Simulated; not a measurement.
Entries from a set of simulations; values are calculated unless marked as measured.

```cif
data_ta
_symmetry_space_group_name_H-M 'Im-3m'
_symmetry_Int_Tables_number 229
_cell_length_a 3.2818
_cell_length_b 3.2818
_cell_length_c 3.2818
_cell_angle_alpha 90.000
_cell_angle_beta 90.000
_cell_angle_gamma 90.000
_cell_volume 35.34
loop_
_atom_site_label
_atom_site_type_symbol
_atom_site_symmetry_multiplicity
_atom_site_Wyckoff_symbol
_atom_site_fract_x
_atom_site_fract_y
_atom_site_fract_z
_atom_site_occupancy
Ta1 Ta 2 a 0.00000 0.00000 0.00000 1
_calc_subject 'Ta (Im-3m): thermal expansion from first principles'
_calc_method 'DFT PBEsol, scalar-relativistic, plane waves, PAW; PAW set soft_1'
_calc_program 'unnamed code'
_calc_settings_of_one_run 'cutoff 487.2 eV, 20×20×20 k-mesh, Methfessel-Paxton occupations, smearing width 0.2 eV, search for lower states off, highest temperature 1200 K, 4×4×4 q-mesh, PAW set soft 1'
_calc_cost '4 runs, 7.9 min in all on 8 threads of Arm Neoverse V2, shared host (the runs of this entry)'
_calc_notes 'The program’s warnings: thermal expansion settings.'
_calc_settings_of_these_figures 'PBEsol, 487.2 eV, k 20×20×20, q 4×4×4'
_calc_volume_expansion_coefficient_at_298_k '20.60 1e-6/K'
_calc_c_p_at_298_k '25.47 J/mol-atom/K'
_calc_entropy_at_298_k '42.44 J/mol-atom/K'
_calc_isothermal_bulk_modulus_at_298_k '202.7 GPa'
_calc_grueneisen_parameter_at_298_k '1.775'
_calc_volume_at_298_k '17.78 Å³/atom'
_calc_principal_linear_expansion_coefficients_at_298_k '6.867, 6.867, 6.867 1e-6/K'
```

[Logs are printed without paths, hosts, clocks, repeated set-up lines and the standing remarks that a program may print on its own settings, such as how far it seeks lower states.]

[Hosts, paths, dates, database ids (printed as entryN), source tags and the programs' standing remarks are cut or masked in the printed files.]

[A step with changed settings may run another functional than the one named; its input shows which.]
